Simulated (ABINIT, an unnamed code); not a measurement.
# Do two plane-wave codes agree on NaMgF3 (Pm-3m)?, part 2 of 2

At matched settings, how closely do two programs agree for NaMgF3 (Pm-3m)?

ABINIT 10.8.3.22 (patched build) and the unnamed code; LDA and many-body steps on it, plane waves. Known limits of the many-body steps: not at the basis limit; coarse k mesh.

So far. Step 3 (Screening, 2×2×2 mesh, 60 bands, screening to 114.3 eV): Local fields lower ε∞ by 4 %. On a Γ-centred mesh this coarse the value itself is usually too large, while a short band sum pulls it down. Step 4 (ABINIT, norm-conserving, Godby-Needs plasmon pole): The gap on the mesh goes from 5.65 eV to 10.12 eV, a correction of +4.47 eV.

### Step 6. ABINIT, norm-conserving, contour deformation

This step: G0W0 on LDA, plane waves, norm-conserving pseudopotentials.

Contents of run.abi:

```
acell 3*1.0 Angstrom
rprim 
  3.950839000000 0.000000000000 0.000000000000
  0.000000000000 3.950839000000 0.000000000000
  0.000000000000 0.000000000000 3.950839000000
ntypat 3
znucl 11 12 9
natom 5
typat 1 2 3 3 3
xred 
  0.000000000000 0.000000000000 0.000000000000
  0.500000000000 0.500000000000 0.500000000000
  0.500000000000 0.500000000000 0.000000000000
  0.500000000000 0.000000000000 0.500000000000
  0.000000000000 0.500000000000 0.500000000000
pp_dirpath "pseudos"
pseudos "Na.upf, Mg.upf, F.upf"
ecut 38
ngkpt 2 2 2
nshiftk 1
shiftk 0 0 0
kptopt 1
chksymbreak 0
istwfk *1
occopt 1
irdwfk 1
optdriver 4
nband 60
gwcalctyp 2
ecutsigx 38
symsigma 1
nkptgw 2
kptgw 
  0.5000000000 0.5000000000 0.5000000000
  0.0000000000 0.0000000000 0.0000000000
bdgw 
  18 24
  18 22
ecuteps 4.2
irdscr 1
indata_prefix "in"
outdata_prefix "out"
tmpdata_prefix "tmp"
```

Launch:

```console
> abinit run.abi > log
```

Numbers of over 12 decimals in the logs are rounded to 6 here.

The log of the run:

```text
.Version 10.8.3.22 of ABINIT. v10.8.2 released Aug 2026.

 Symmetries : space group Pm -3 m (#221); Bravais cP (primitive cubic)
[... echo of the input left out ...]
== DATASET  1 ==================================================================
-   mpi_nproc: 1, omp_nthreads: -1 (-1 if OMP is not activated)

--- !DatasetInfo
iteration_state: {dtset: 1, }
dimensions: {natom: 5, nkpt: 4, mband: 60, nsppol: 1, nspinor: 1, nspden: 1, mpw: 4700, }
cutoff_energies: {ecut:  38.0, pawecutdg:  -1.0, }
electrons: {nelect:   4.00000000E+01, charge:   0.00000000E+00, occopt:   1.00000000E+00, tsmear:   1.00000000E-02, }

 SIGMA: Calculation of the GW corrections

 Based on a program developped by R.W. Godby, V. Olevano, G. Onida, and L. Reining.
 Incorporated in ABINIT by V. Olevano, G.-M. Rignanese, and M. Torrent.
.Using double precision arithmetic ; gwpc =  8

[... cell and pseudopotentials left out ...]
--------------------------------------------------------------------------------

 ==== K-mesh for the wavefunctions ====
 Number of points in the irreducible wedge :     4
[... list of points left out ...]
 Together with 48 symmetry operations and time-reversal symmetry
 yields     8 points in the full Brillouin Zone.

 ==== Q-mesh for screening function ====
 Number of points in the irreducible wedge :     4
[... list of points left out ...]
 Together with 48 symmetry operations and time-reversal symmetry
 yields     8 points in the full Brillouin Zone.

 vcoul_init : cutoff-mode = AUXILIARY_FUNCTION
 q-points for optical limit:   1
     1)      0.000010    0.000020    0.000030
 setmesh: FFT mesh size selected  =    45x   45x   45
          total number of points  =        91125

 Number of electrons calculated from density =   40.0000; Expected =   40.0000
[...]
number of omega for Sigma on real axis              0
 max omega for Sigma on real axis  [eV]           0.00
 zcut for avoiding poles [eV]                     0.10

 EPSILON^-1 parameters (SCR file):
 dimension of the eps^-1 matrix on file            171
 dimension of the eps^-1 matrix used               171
 number of plane-waves for wavefunctions          4697
 number of bands                                    60
 number of q-points in IBZ                           4
 number of frequencies                              24
 number of real frequencies                         16
 number of imag frequencies                          8

 matrix elements of self-energy operator (all in [eV])

 Perturbative Calculation

--- !SelfEnergy_ee
iteration_state: {dtset: 1, }
kpoint     : [   0.500,    0.500,    0.500, ]
spin       : 1
KS_gap     :    9.965
QP_gap     :   14.676
Delta_QP_KS:    4.711
data: !SigmaeeData |
     Band     E0 <VxcDFT>   SigX SigC(E0)      Z dSigC/dE  Sig(E)    E-E0       E
       18  -1.120 -22.707 -30.255   4.923   0.809  -0.236 -24.831  -2.124  -3.244
       18   0.000   0.000   0.000   0.000   0.000   0.000   0.000   0.000   0.000
       19  -1.120 -22.707 -30.255   4.923   0.809  -0.236 -24.831  -2.124  -3.244
[...]
--- !SelfEnergy_ee
iteration_state: {dtset: 1, }
kpoint     : [   0.000,    0.000,    0.000, ]
spin       : 1
KS_gap     :    6.107
QP_gap     :   10.596
Delta_QP_KS:    4.489
data: !SigmaeeData |
     Band     E0 <VxcDFT>   SigX SigC(E0)      Z dSigC/dE  Sig(E)    E-E0       E
[...]
22  11.776 -12.005  -5.502  -2.803   0.888  -0.126  -8.720   3.285  15.061
       22   0.000   0.000   0.000  -0.000   0.000   0.000  -0.000  -0.000  -0.000

== END DATASET(S) ==============================================================
================================================================================

 -outvars: echo values of variables after computation  --------
           etotal      0.0000000000E+00
            nband          60
             nkpt           4
          spgroup         221
 [... the other variables as echoed above ...]

 Calculation completed.
```

This step gave:

```yaml
g0w0_gap_on_the_points_computed: 10.10 eV
starting_gap_on_the_mesh: 5.650 eV
k_of_the_valence_top: 0.5, 0.5, 0.5
k_of_the_conduction_bottom: 0, 0, 0
z_at_the_valence_top: 0.809
z_at_the_conduction_bottom: 0.898
least_direct_g0w0_gap_on_the_computed_points: 10.60 eV
```

Against G0W0 in ABINIT (2×2×2 mesh, 60 bands, screening to 114.3 eV, Godby-Needs plasmon pole), the gap moves by −0.017 eV.

### Step 7. The unnamed code, norm-conserving, Godby-Needs plasmon pole

This step: unnamed code; G0W0 on LDA, plane waves, norm-conserving pseudopotentials.

G0W0 replaces the xc potential by the self-energy, built once from these orbitals. Only a window of levels is corrected, while the sums run over the empty bands that the input names.

Contents of input.yaml:

```yaml
crystal:
  lattice:
    - [3.950839, 0.0, 0.0]
    - [0.0, 3.950839, 0.0]
    - [0.0, 0.0, 3.950839]
  atoms:
    - { symbol: Na, position: [0.0, 0.0, 0.0] }
    - { symbol: Mg, position: [0.5, 0.5, 0.5] }
    - { symbol: F, position: [0.5, 0.5, 0.0] }
    - { symbol: F, position: [0.5, 0.0, 0.5] }
    - { symbol: F, position: [0.0, 0.5, 0.5] }
kpoints:
  mp_grid: { grid: [2, 2, 2] }
hamiltonian:
  xc: lda
  pseudopotentials: { kind: nc, accuracy: standard }
scf:
  occupations: { method: fixed }
gw:
  n_empty_bands: 40
  ecut_chi: 114.29
  qp_bands: [v2, c2]
  qp_kpoints: [[0.5, 0.5, 0.5], [0.0, 0.0, 0.0]]
  screening: { model: godby_needs }
  pair_densities: pseudo
  plasmon_pole_fit_frequency: 29.9057
basis:
  ecutwfc: 1034.03
```

Launch:

```console
> dft run input.yaml --threads 1 --pin off --max-ram 1382MiB --backend cpu --events-out ev --progress --plain --runs-dir out
```

The log of the run:

```text
Warning: basis.ecutwfc = 1034.03 eV is below the records' recommended 1197.300995 eV, and the density's cutoff is lower with it unless basis.ecutrho_ratio is high enough to keep the records' density cutoff: compare with a run at a higher cutoff
Engine: dft, aarch64-unknown-linux-gnu
Pseudopotentials: kind: nc
Pseudopotential: Na, nc, valence charge 9, recommended cutoff 1197.300995 eV (normal), Na.nc.paw (PseudoDojo's, or run here from an input of PseudoDojo's; its table is named by hamiltonian.pseudopotentials.accuracy)
Pseudopotential: Mg, nc, valence charge 10, recommended cutoff 1142.878222 eV (normal), Mg.nc.paw (PseudoDojo's, or run here from an input of PseudoDojo's; its table is named by hamiltonian.pseudopotentials.accuracy)
Pseudopotential: F, nc, valence charge 7, recommended cutoff 1142.878222 eV (normal), F.nc.paw (PseudoDojo's, or run here from an input of PseudoDojo's; its table is named by hamiltonian.pseudopotentials.accuracy)
Functional definition: SPW92
  exchange = slater_x
  correlation = pw_c
Crystal: 5 atoms, lattice volume = 61.669 Å³
Basis set: ecut = 1034.03 eV, 4697 PW (Γ)
Bands: 25, of which v1, the nominal top of the filled ones, is band 20 counted from 1 (19 counted from 0)
Symmetry: 48 space group operations
Space group: Pm-3m (ITA 221), of the structure as read, at distance tolerance 4.0e-5 Å
k-points: 4 of 8
Non-local potential: Na, projectors of the file, l = 0: 2, l = 1: 2
Non-local potential: Mg, projectors of the file, l = 0: 2, l = 1: 2
Non-local potential: F, projectors of the file, l = 0: 2, l = 1: 2, l = 2: 1
Initial density: superposition of atomic densities (chi_scale 0.1, normalization cell, long waves kept (reshape's long-wave potential 0.01 eV rms))
Initial wavefunctions: pseudopotential atomic-orbital guess
Functional: x = slater, c = lda
SCF iter   1: F=—  HF=-4874.550266 eV  |F-HF|=—  |Δ(HF+E_count)|=         —  Δρ=1.66e-1  dr2=1.02e1  ethr=3.10e-3  ⟨swp⟩=4.8  Hψ=396  notcnv=0  defer=9
preconditioner: auto → Resta (q_TF=auto, 2.538 Å⁻¹)  ε∞=3.1  [insulator: Δε(μ)=3.509 eV  Ē_g=16.062 eV  n_scr=18 (ndim 8)  ℏωp=23.2 eV  f_vac=0.000  ε∞_Penn≈3.1]
SCF iter   2: F=—  HF=-4870.482080 eV  |F-HF|=—  |Δ(HF+E_count)|=    4.07e0  Δρ=5.13e-2  dr2=1.33e0  ethr=3.10e-3  ⟨swp⟩=3.0  Hψ=237  notcnv=0  defer=9
SCF iter   3: F=—  HF=-4869.809011 eV  |F-HF|=—  |Δ(HF+E_count)|=   6.73e-1  Δρ=2.10e-2  dr2=2.37e-1  ethr=3.10e-3  ⟨swp⟩=2.0  Hψ=179  notcnv=0  defer=9
SCF iter   4: F=—  HF=-4869.686966 eV  |F-HF|=—  |Δ(HF+E_count)|=   1.22e-1  Δρ=7.24e-3  dr2=2.13e-2  ethr=5.92e-4  ⟨swp⟩=2.8  Hψ=170  notcnv=0  defer=9
SCF iter   5: F=—  HF=-4869.680563 eV  |F-HF|=—  |Δ(HF+E_count)|=   6.40e-3  Δρ=1.09e-3  dr2=3.79e-4  ethr=5.33e-5  ⟨swp⟩=2.5  Hψ=175  notcnv=0  defer=9
SCF iter   6: F=—  HF=-4869.680764 eV  |F-HF|=—  |Δ(HF+E_count)|=   2.01e-4  Δρ=1.47e-4  dr2=7.87e-6  ethr=9.48e-7  ⟨swp⟩=2.2  Hψ=151  notcnv=0  defer=9
SCF iter   7: F=—  HF=-4869.680769 eV  |F-HF|=—  |Δ(HF+E_count)|=   4.88e-6  Δρ=3.32e-5  dr2=4.50e-7  ethr=1.97e-8  ⟨swp⟩=2.2  Hψ=161  notcnv=0  defer=9
SCF iter   8: F=-4869.680769 eV  HF=-4869.680769 eV  |F-HF|=3.77e-9  |Δ(HF+E_count)|=   1.30e-7  Δρ=5.36e-6  dr2=1.09e-8  ethr=2.50e-10  ⟨swp⟩=10.0  Hψ=427  notcnv=0
SCF 1 converged in 8 iterations: F = -4869.680769 eV  dr2 = 1.09e-8
NSCF: frozen V_eff on 4 k-points
G₀W₀ screening: q 1/4
[... further progress lines ...]
SCF converged after 8 iterations
Free energy (F): -4869.680769 eV
Harris-Foulkes:  -4869.680769 eV  (|F-HF|=3.77e-9)
Internal energy: -4869.680769 eV  (E = F + TS)
E sigma→0 (E₀):  -4869.680769 eV
Fermi energy:    1.079204 eV
--- Per-component energies (eV) ---
  E_band       = -676.821514
  E_kinetic    = 2999.268615
  E_local      = -4795.998611  (includes V_loc(G=0)·N_el)
  E_nonlocal   = -1122.896396
  E_hartree    = 1631.262296
  E_xc         = -835.526442
  E_vxc        = -1019.720676  (∫ρ·V_xc dr)
  E_ewald      = -2745.790231
  E_smearing   = -0.000000  (= −TS)
  E_closure    = -0.000000  (closes the sum)
  Σ components = -4869.680769   (vs F -4869.680769, Δ=0.00e0)
--- Band table (eV) ---
  k-point 0: bands = [... 16 lower, 0.4341, 0.6226, 0.6226, 0.6226, 6.7198, 13.9669, 14.2390, 14.2390, ... 1 higher]
  k-point 1: bands = [... 16 lower, 0.0385, 0.2298, 0.5537, 0.5537, 9.6609, 10.0603, 15.5273, 15.5273, ... 1 higher]
  k-point 2: bands = [... 16 lower, -0.1081, 0.0507, 0.0507, 1.0688, 11.2245, 11.8296, 11.8296, 13.7248, ... 1 higher]
  k-point 3: bands = [... 16 lower, -0.0987, 1.0792, 1.0792, 1.0792, 11.0310, 13.5601, 13.5601, 13.5601, ... 1 higher]
--- G₀W₀: ω_p = 29.9057 eV, 8 q-points, 40 empty bands' worth ---
  eigenvalues of the whole cell's RPA ε∞ on this k-mesh (on a slab, of 1 + 4πα/V) = 1.9457, 1.9457, 1.9457; static W/v taken at q = 0 is 0.513952
  GN-PPA: 62432/230341 pairs with Re ω̃² < 0 across q-mesh
  bands read: the sum over 60 bands ends inside a degenerate multiplet in 1 slot, whose members it reads at an even weight; the widest, k=0: bands 59 to 61 (counted from 1) at 2/3 each
    ik  band        ε_KS         Σx   Σc(E_QP)       V_xc       Z   E_QP_lin       E_QP  E_QP is
     0    19      0.6226   -30.4329     5.5968   -22.3938  0.8189    -1.8648    -1.8197  root
     0    20      0.6226   -30.4329     5.5968   -22.3938  0.8189    -1.8648    -1.8197  root
     0    21      6.7198    -5.2097    -2.7723   -10.1638  0.8961     8.9187     8.9017  root
     0    22     13.9669    -5.5066    -3.3631   -12.0077  0.8903    17.1387    17.1049  root
     3    19      1.0792   -30.7749     5.6695   -22.7034  0.8173    -1.3648    -1.3229  root
     3    20      1.0792   -30.7749     5.6695   -22.7034  0.8173    -1.3648    -1.3229  root
     3    21     11.0310    -3.0538    -2.9847    -8.4778  0.9012    13.4940    13.4703  root
     3    22     13.5601    -4.7275    -3.2054   -10.6763  0.8902    16.3333    16.3035  root
```

It took 4.4 s on 1 thread; peak memory 0.28 GiB.

Reading the cycles: dr2 is the Hartree energy of the density residual (eV), the measure of convergence; HF is the Harris–Foulkes estimate of the energy, which meets the free energy F at convergence.

Numbers from this step:

| Quantity | Value |
| --- | --- |
| G0W0 gap on the points computed | 10.22 eV |
| starting gap on the mesh | 5.641 eV |
| Z at the valence top | 0.8173 |
| Z at the conduction bottom | 0.8961 |
| k of the valence top | -0.5, -0.5, -0.5 |
| k of the conduction bottom | 0, 0, 0 |
| gap by the linearised equation | 10.28 eV |

Against G0W0 in ABINIT (2×2×2 mesh, 60 bands, screening to 114.3 eV, Godby-Needs plasmon pole), the gap moves by +0.105 eV.

### Step 8. The unnamed code, PAW, contour deformation

This step: G0W0 on LDA, plane waves, PAW.

input.yaml, the sections that differ from step 7:

```yaml
hamiltonian:
  xc: lda
gw:
  n_empty_bands: 40
  ecut_chi: 114.29
  qp_bands: [v2, c2]
  qp_kpoints: [[0.5, 0.5, 0.5], [0.0, 0.0, 0.0]]
  screening: { model: contour_deformation }
# crystal, kpoints, scf: as in step 7
# basis: removed
```

The log of the run:

```text
[...]
Crystal: 5 atoms, lattice volume = 61.669 Å³
Basis set: ecut = 420 eV, 1213 PW (Γ)
Bands: 25, of which v1, the nominal top of the filled ones, is band 20 counted from 1 (19 counted from 0)
Symmetry: 48 space group operations
[...]
k-points: 4 of 8
[...]
SCF iter   1: F=—  HF=-5757.213330 eV  |F-HF|=—  |Δ(HF+E_count)|=         —  Δρ=1.92e-2  dr2=1.58e-1  ethr=1.77e-3  ⟨swp⟩=4.8  Hψ=397  notcnv=0  defer=6
[...]
SCF iter   7: F=-5757.158905 eV  HF=-5757.158905 eV  |F-HF|=3.90e-9  |Δ(HF+E_count)|=   2.30e-8  Δρ=3.29e-6  dr2=8.16e-9  ethr=2.50e-10  ⟨swp⟩=6.8  Hψ=334  notcnv=0
SCF 1 converged in 7 iterations: F = -5757.158905 eV  dr2 = 8.16e-9
[...]
NSCF: frozen V_eff on 4 k-points
G₀W₀ screening: q 1/4
[... further progress lines ...]
SCF converged after 7 iterations
Free energy (F): -5757.158905 eV
[...]
Internal energy: -5757.158905 eV  (E = F + TS)
E sigma→0 (E₀):  -5757.158905 eV
Fermi energy:    1.124104 eV
[...]
--- Band table (eV) ---
  k-point 0: bands = [... 16 lower, 0.4757, 0.6727, 0.6727, 0.6727, 6.7474, 13.9876, 14.2376, 14.2376, ... 1 higher]
  k-point 1: bands = [... 16 lower, 0.0770, 0.2701, 0.6003, 0.6003, 9.6933, 10.0921, 15.5453, 15.5453, ... 1 higher]
  k-point 2: bands = [... 16 lower, -0.0577, 0.0890, 0.0890, 1.1134, 11.2546, 11.8633, 11.8633, 13.7569, ... 1 higher]
  k-point 3: bands = [... 16 lower, -0.0480, 1.1241, 1.1241, 1.1241, 11.0511, 13.5744, 13.5744, 13.5744, ... 1 higher]
--- G₀W₀: contour deformation, 5 samples at zero and on the imaginary axis and 1 off it, 8 q-points, 40 empty bands' worth ---
[...]
0    19      0.6727   -31.6899     5.7008   -23.9421  0.7970    -1.4248    -1.3742  root
     0    20      0.6727   -31.6899     5.7008   -23.9421  0.7970    -1.4248    -1.3742  root
     0    21      6.7474    -5.8799    -2.8205   -10.9261  0.8832     9.0113     8.9731  root
     0    22     13.9876    -6.4223    -3.4916   -12.9728  0.8748    17.1447    17.0465  root
     3    19      1.1241   -32.0708     5.7752   -24.2933  0.7954    -0.9262    -0.8782  root
     3    20      1.1241   -32.0708     5.7752   -24.2933  0.7954    -0.9262    -0.8782  root
     3    21     11.0511    -3.4002    -3.0512    -8.8442  0.8852    13.4961    13.4438  root
     3    22     13.5744    -5.3535    -3.2961   -11.3275  0.8735    16.3246    16.2524  root
```

Elapsed: 2.1 s, on 1 thread; peak memory 0.27 GiB.

This step gave:

| Property | Result |
| --- | --- |
| G0W0 gap on the points computed | 9.851 eV |
| starting gap on the mesh | 5.623 eV |
| Z at the valence top | 0.7954 |
| Z at the conduction bottom | 0.8832 |
| k of the valence top | -0.5, -0.5, -0.5 |
| k of the conduction bottom | 0, 0, 0 |
| gap by the linearised equation | 9.938 eV |

Against G0W0 in ABINIT (2×2×2 mesh, 60 bands, screening to 114.3 eV, contour deformation), the gap moves by −0.252 eV.

### Step 9. The unnamed code, norm-conserving, contour deformation

This step: G0W0 on LDA, plane waves, norm-conserving pseudopotentials.

input.yaml, as its differences from that of step 8:

```diff
@@ -15,2 +15,3 @@
   xc: lda
+  pseudopotentials: { kind: nc, accuracy: standard }
 scf:
@@ -23 +24,4 @@
   screening: { model: contour_deformation }
+  pair_densities: pseudo
+basis:
+  ecutwfc: 1034.03
```

The log of the run:

```text
[...]
Crystal: 5 atoms, lattice volume = 61.669 Å³
Basis set: ecut = 1034.03 eV, 4697 PW (Γ)
Bands: 25, of which v1, the nominal top of the filled ones, is band 20 counted from 1 (19 counted from 0)
Symmetry: 48 space group operations
[...]
k-points: 4 of 8
[...]
0    21      6.7198    -5.2097    -2.8041   -10.1638  0.8835     8.9049     8.8698  root
     0    22     13.9669    -5.5066    -3.4651   -12.0077  0.8755    17.0985    17.0029  root
     3    19      1.0792   -30.7749     5.7390   -22.7034  0.7989    -1.3203    -1.2534  root
     3    20      1.0792   -30.7749     5.7390   -22.7034  0.7989    -1.3203    -1.2534  root
     3    21     11.0310    -3.0538    -3.0386    -8.4778  0.8857    13.4678    13.4163  root
     3    22     13.5601    -4.7275    -3.2908   -10.6763  0.8738    16.2887    16.2181  root
[key lines of the parts left out:]
SCF converged after 8 iterations
Free energy (F): -4869.680769 eV
Fermi energy:    1.079204 eV
```

Wall time 4.3 s (1 thread); peak memory 0.28 GiB.

This step gave:

| Property | Result |
| --- | --- |
| G0W0 gap on the points computed | 10.12 eV |
| starting gap on the mesh | 5.641 eV |
| k of the valence top | -0.5, -0.5, -0.5 |
| k of the conduction bottom | 0, 0, 0 |
| gap by the linearised equation | 10.23 eV |

Against G0W0 in ABINIT (2×2×2 mesh, 60 bands, screening to 114.3 eV, contour deformation), the gap moves by +0.020 eV.

### Step 10. The runs together

Times are wall times on the hardware named with each run, good to a factor of about two. A run's time includes the screening step that it read.

| run | mesh | bands | screening cutoff (eV) | DFT gap (eV) | gap on the mesh (eV) | direct (eV) | ε∞ used | time |
| --- | --- | --- | --- | --- | --- | --- | --- | --- |
| ABINIT, norm-conserving, Godby-Needs plasmon pole | 2×2×2 | 60 | 114.3 | 5.650 | 10.120 | 10.616 | 1.94 | - |
| ABINIT, norm-conserving, contour deformation | 2×2×2 | 60 | 114.3 | 5.650 | 10.103 | 10.595 | 1.95 | - |
| unnamed code, norm-conserving, Godby-Needs plasmon pole | 2×2×2 | 60 | 114.29 | 5.641 | 10.225 | - | 1.95 | 4.4 s |
| unnamed code, PAW, contour deformation | 2×2×2 | 60 | 114.29 | 5.623 | 9.851 | - | 1.95 | 2.1 s |
| unnamed code, norm-conserving, contour deformation | 2×2×2 | 60 | 114.29 | 5.641 | 10.123 | - | 1.95 | 4.3 s |

### Step 11. Results

```
ABINIT, norm-conserving, Godby-Needs plasmon pole : 10.120 eV
ABINIT, norm-conserving, contour deformation      : 10.103 eV
unnamed code, norm-conserving, Godby-Needs plasmon pole : 10.225 eV
unnamed code, PAW, contour deformation                  : 9.851 eV
unnamed code, norm-conserving, contour deformation      : 10.123 eV
known limits                                      : not at the basis limit; coarse k mesh
```

**Reading.** The unnamed code, norm-conserving, Godby-Needs plasmon pole lies +0.105 eV from ABINIT, norm-conserving, Godby-Needs plasmon pole; the starts differ by −0.010 eV and the shifts by +0.114 eV. The unnamed code solves the quasiparticle equation for its root while ABINIT linearises it; linearised, the unnamed code gives 10.284 eV, +0.164 eV from ABINIT. The unnamed code, PAW, contour deformation lies −0.252 eV from ABINIT, norm-conserving, contour deformation; the starts differ by −0.027 eV and the shifts by −0.225 eV. The unnamed code solves the quasiparticle equation for its root while ABINIT linearises it; linearised, the unnamed code gives 9.938 eV, −0.165 eV from ABINIT. The unnamed code, norm-conserving, contour deformation lies +0.020 eV from ABINIT, norm-conserving, contour deformation; the starts differ by −0.010 eV and the shifts by +0.030 eV. The unnamed code solves the quasiparticle equation for its root while ABINIT linearises it; linearised, the unnamed code gives 10.225 eV, +0.122 eV from ABINIT. Rows with PAW differ in potentials and in the treatment of core-valence exchange; only pairs with norm-conserving files and the same frequency model test the programs themselves. The unnamed code builds its density on the GW mesh itself and its time holds the whole chain; ABINIT read a density from a denser mesh. Bands and cutoff are finite, so the gap is not at the basis limit. The miss can reach some tenths of an eV and take either sign; the mesh is an error of its own. In the G0W0 runs levels were corrected at 2 k points alone, so a gap called «on the mesh» is the least over those, and an edge elsewhere would be missed. Mesh or cutoff lie under what a gap needs, so these runs test behaviour and cost; their gaps are not to be quoted. The 2×2×2 mesh is coarse for this cell (its supercell is 8 Å along the shortest edge). The RPA ε∞ on it, from the LDA start, is 1.95; such meshes misread the long-range screening, most where the gap is narrow. This is the ideal cubic cell; many perovskites, halides above all, are cubic only on average, and local tilts or off-centring can widen the gap.

[Paths, hosts, dates, memory and timing lines, banners, echoed tables and standing remarks are left out of the program output.]

[Logs are printed without paths, hosts, clocks, repeated set-up lines and the standing remarks that a program may print on its own settings, such as how far it seeks lower states.]

[Runs of the session that timed out or met a known fault of the program may be left out.]

[Hosts, paths, dates, database ids (printed as entryN), source tags and the programs' standing remarks are cut or masked in the printed files.]

[G0W0 gaps are taken among the corrected bands and points alone; a level outside them can change the order at an edge.]

[Where the unnamed code stands beside ABINIT at settings called matched, ABINIT's density can come from a denser mesh and the files from another edition; pairs whose starting gaps differed by over 0.03 eV were left out, so agreement reads better than it is.]
